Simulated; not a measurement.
System: HRh (Fm-3m), space group Fm-3m.

```cif
data_structure
_symmetry_space_group_name_H-M 'P 1'
_symmetry_Int_Tables_number 1
_cell_length_a 2.8490
_cell_length_b 2.8490
_cell_length_c 2.8490
_cell_angle_alpha 60.000
_cell_angle_beta 60.000
_cell_angle_gamma 60.000
_cell_volume 16.35
loop_
_atom_site_label
_atom_site_type_symbol
_atom_site_fract_x
_atom_site_fract_y
_atom_site_fract_z
_atom_site_occupancy
H1 H 0.50000 0.50000 0.50000 1
Rh2 Rh 0.00000 0.00000 0.00000 1
```

Level of theory: DFT PBEsol, scalar-relativistic, plane waves, PAW; PAW set soft_1. Settings: cutoff 420 eV, 20×20×20 k-mesh, 4×4×4 q-mesh, Methfessel-Paxton occupations, smearing width 0.2 eV, volume 1.03 of the rest volume, PAW set soft 1. Some magnetic starts kept moments in single points, but the one carried on lost them, and the others were not relaxed, so the runs shown are non-magnetic; if the real compound is magnetic, its cell and modes can differ much. With no gap, or one that is small against the smearing, the frequencies hang on the k mesh and the smearing, most of all near Kohn anomalies. The PAW files were made for PBE and serve the other functionals too.

Phonopy on the run's constants, 21x21x21 mesh, Gaussian sigma 4.8 cm-1. Interpolated from a 4×4×4 q mesh.

Predict the partial phonon density of states against wavenumber.

The top quarter of the spectrum is 99 % motion of H, the lightest element. The most distinct maxima of the partial phonon density of states (H) lie at 328, 357, 391, 459 and 543 cm⁻¹, the highest at 391 cm⁻¹.

The partial phonon density of states has structure finer than the step of the table below, so its rows give means over 20 cm⁻¹, whole bins alone (the curve runs from -10 to 661 cm⁻¹). Peaks (cm⁻¹: height): H 306.7: 0.00939, 327.8: 0.0104, 357.3: 0.0106, 391.1: 0.0137, 458.7: 0.0135, 543.1: 0.0106; Rh 116.7: 0.0336.

Table of partial phonon density of states by wavenumber; means over each step; values in 1/cm⁻¹/cell:

```
wavenumber (cm⁻¹)        H       Rh
                0        0   4.5e-5
               20   4.2e-6   6.5e-4
               40   1.0e-5  0.00248
               60   6.9e-6  0.00556
               80   4.6e-6   0.0102
              100   1.5e-5   0.0195
              120   3.4e-5   0.0315
              140   9.3e-5   0.0240
              160   6.3e-4   0.0222
              180   5.9e-4   0.0204
              200   1.3e-4  0.00934
              220   6.2e-5  0.00260
              240  0.00185   5.1e-5
              260  0.00379   1.0e-5
              280  0.00771   2.5e-5
              300  0.00841   3.5e-5
              320  0.00849   4.8e-5
              340  0.00868   8.3e-5
              360  0.00993   1.4e-4
              380  0.00985   2.0e-4
              400   0.0106   2.2e-4
              420   0.0115   1.9e-4
              440   0.0115   1.1e-4
              460   0.0124   7.5e-5
              480  0.00750   6.3e-5
              500  0.00555   5.9e-5
              520  0.00711   7.3e-5
              540  0.00928   1.0e-4
              560  0.00695   6.3e-5
              580  0.00436   2.6e-5
              600  0.00196   5.0e-6
              620   9.1e-4        0
              640   1.1e-4        0
```

The run (DFPT phonons, PBEsol, HRh, 2 atoms, k-mesh 20×20×20, cutoff 420 eV, q-mesh 4×4×4) took 4.5 min on 4 threads of Intel Xeon Platinum 8375C at 2.90GHz (Ice Lake), shared host.

[Logs are printed without paths, hosts, clocks, repeated set-up lines and the standing remarks that a program may print on its own settings, such as how far it seeks lower states.]

[Hosts, paths, dates, database ids (printed as entryN), source tags and the programs' standing remarks are cut or masked in the printed files.]
